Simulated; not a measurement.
BiAs sheet (P3m1):

```xyz
2
Lattice="4.0010 0.0000 0.0000 2.0005 3.4650 0.0000 0.0000 0.0000 26.6719" Properties=species:S:1:pos:R:3 pbc="T T T"
Bi    4.0010    2.3100    9.4700
As    0.0000    0.0000    7.9222
```

**Question.** How large are the leading components of χ(2) far below the gap, by density functional theory with PBE, without spin-orbit coupling?

**Answer.** By program:

```json
{"component": "xxy", "unnamed code, PBE, with local fields (nm·pm/V)": "263.8"}
{"component": "xxz", "unnamed code, PBE, with local fields (nm·pm/V)": "15.1"}
{"component": "yyy", "unnamed code, PBE, with local fields (nm·pm/V)": "263.8"}
{"component": "yyz", "unnamed code, PBE, with local fields (nm·pm/V)": "15.1"}
```

Sizes are given without sign. The space group P3m1 has no centre of inversion. A semilocal gap that is too small makes χ(2) too large.

Cells made by substitution are models, which may or may not match a known phase.

Wall times of the underlying runs (PBE, BiAs, 2 atoms, cutoff 420 eV), all on 4 threads of AMD EPYC 9R14 (Zen 4), shared host:

| run | k-mesh | wall time |
| --- | --- | --- |
| cell relaxation | 7×7×1 | 13 s |
| SCF and bands | 8×8×1 | 3.9 s |
| dielectric response | 8×8×1 | 4.6 min |

[Logs are printed without paths, hosts, clocks, repeated set-up lines and the standing remarks that a program may print on its own settings, such as how far it seeks lower states.]
